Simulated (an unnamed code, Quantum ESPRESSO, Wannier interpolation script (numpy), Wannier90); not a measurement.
# Spin Hall response of NbRu, part 3 of 3

How well does NbRu turn a charge current into a spin current?

Quantum ESPRESSO and Wannier90; PBE, plane waves, spinors with spin–orbit coupling; Wannier interpolation.

So far. Step 8 (Sums over the zone): The model follows the run's bands within 1.5 eV of the Fermi energy to 25 meV r.m.s. and 158 meV at worst, inside the 50 and 400 meV that were set as limits. Step 8 (Sums over the zone): On the meshes from coarse to fine the spin Hall component z:xy at 300 K reads 95, 72 and 62 (hbar/e) S/cm. The last step changes it by about 16 %, so the sum is not converged.

**9. Spin Hall conductivity by postw90**

Level of this step: PBE plane-wave DFT on spinors with spin-orbit coupling, PseudoDojo norm-conserving fully relativistic potentials; Wannier interpolation, rigid bands, intrinsic parts (Wannier90).

postw90 gives one component by its own formula, as a check of size and sign.

w.win reads:

```
(the same file with)
berry = true
berry_task = shc
shc_method = qiao
berry_kmesh = 15 15 12
shc_alpha = 1
shc_beta = 2
shc_gamma = 3
kubo_adpt_smr = false
kubo_smr_fixed_en_width = 0.1
fermi_energy_min = 20.9256
fermi_energy_max = 22.9256
fermi_energy_step = 0.1
```

Started as:

```console
OMP_NUM_THREADS=1 mpirun -n 2 postw90.x w > shc.out
```

Output:

```text
[excerpt: banners, tables of k-points and intermediate centres left out]
                                    SYSTEM
                                    ------
                              Lattice Vectors (Ang)
                    a_1     3.000000   0.000000   0.000000
                    a_2     0.000000   3.000000   0.000000
                    a_3     0.000000   0.000000   3.380000
                   Unit Cell Volume:      30.42000  (Ang^3)
                        Reciprocal-Space Vectors (Ang^-1)
                    b_1     2.094395   0.000000   0.000000
                    b_2     0.000000   2.094395   0.000000
                    b_3     0.000000   0.000000   1.858931
 *----------------------------------------------------------------------------*
 |   Site       Fractional Coordinate          Cartesian Coordinate (Ang)     |
 +----------------------------------------------------------------------------+
 | nb   1   0.00000   0.00000   0.00000   |    0.00000   0.00000   0.00000    |
 | ru   1   0.50000   0.50000   0.50000   |    1.50000   1.50000   1.69000    |
 *----------------------------------------------------------------------------*
 *-------------------------------- POSTW90 -----------------------------------*
 |  Number of Wannier Functions               :                36             |
 |  Number of electrons per state             :                 1             |
 |  Scissor shift applied to conduction bands :             0.000             |
 |  Number of valence bands                   :       not defined             |
 |  Fermi energy     :      21 steps from   20.926 to   22.926 eV             |
 |  Output verbosity (1=low, 5=high)          :                 1             |
 |  Timing Level (1=low, 5=high)              :                 1             |
[... cut ...]
 +----------------------------------------------------------------------------+
 | Completeness relation is fully satisfied [Eq. (B1), PRB 56, 12847 (1997)]  |
 +----------------------------------------------------------------------------+
 |                  b_k Vectors (Ang^-1) and Weights (Ang^2)                  |
 |                  ----------------------------------------                  |
 |            No.         b_k(x)      b_k(y)      b_k(z)        w_b           |
 |            ---        --------------------------------     --------        |
 +----------------------------------------------------------------------------+
 |                           b_k Directions (Ang^-1)                          |
 |                           -----------------------                          |
 |            No.           x           y           z                         |
 |            ---        --------------------------------                     |
 +----------------------------------------------------------------------------+
 Reading restart information from file w.chk :
 written on   at 20:46:55 ... done
 Reading overlaps from w.mmn in get_AA_R
 Reading spin matrices from w.spn in get_SS_R : Created
 Reading spin matrices from w.spn in get_SHC_R : Created
 Reading overlaps from w.mmn in get_SHC_R
 Properties calculated in module  b e r r y
   * Spin Hall Conductivity
     Qiao's SHC (Phys.Rev.B 98.214402)
     Fermi energy scan
 Calculation started
   k-points       wall      diff
 Interpolation grid: 15 15 12
 Using fixed smearing
       fixed smearing width    0.100 eV
 Output data files related to Spin Hall conductivity:
   * w-shc-fermiscan.dat
 All done: postw90 exiting
```

Hardware: 2 MPI ranks of Arm Neoverse V2, shared host.

T = 0 K, mesh [15, 15, 12]. Table of spin Hall conductivity, z:xy by shift of the Fermi energy, zero at the Fermi energy typed for the model:

```
shift of the Fermi energy (eV)  spin Hall conductivity, z:xy ((hbar/e) S/cm)
                        -1.000                                         -28.6
                        -0.900                                           9.4
                        -0.800                                           7.2
                        -0.700                                           1.2
                        -0.600                                          69.4
                        -0.500                                         -85.8
                        -0.400                                          31.8
                        -0.300                                          38.9
                        -0.200                                          38.6
                        -0.100                                          51.4
                         0.000                                           106
                         0.100                                            71
                         0.200                                          58.1
                         0.300                                          96.1
                         0.400                                           147
                         0.500                                          60.3
                         0.600                                          27.6
                         0.700                                           315
                         0.800                                           492
                         0.900                                           459
                         1.000                                           223
```

The scan is centred on the Fermi energy typed for the model. At zero temperature and on this coarse mesh it is a rough check: at zero shift it gives 106, and the dense sum at 300 K gave 62.3 for this component. The two also damp close pairs of states differently (0.1 and 0.02 eV), which matters where spin–orbit splittings are that small.

**10. Results**

```json
{"spin Hall conductivity z:xy (spin:current,field) at 300 K": "62 (hbar/e) S/cm", "Wannier functions": "36, miss along the path 25 meV r.m.s. near the Fermi energy"}
```

In words: The spin Hall conductivity z:xy is 62 (hbar/e) S/cm (in doubt, see below). Within ±1.0 eV this spin Hall component is largest in size, about 635, with the Fermi energy shifted by 0.85 eV; away from zero shift the mesh wasn't checked. In doubt: the spin Hall value (not converged in the mesh). Only the intrinsic part is computed; wherever there are carriers, scattering adds side-jump and skew parts of either sign.

[Logs and program files are shortened in this print: banners, set-up blocks, solver, clock and traceback lines can be left out without a mark of their own.]

[Logs are printed without paths, hosts, clocks, repeated set-up lines and the standing remarks that a program may print on its own settings, such as how far it seeks lower states.]

[Hosts, paths, dates, database ids (printed as entryN), source tags and the programs' standing remarks are cut or masked in the printed files.]

[Where a cell is said to come from a database of computed structures, the database is the Materials Project.]

[Lattice constants of own cells that a recipe calls measured were typed without a cited source.]

[This study's Quantum ESPRESSO runs used version 7.5.]
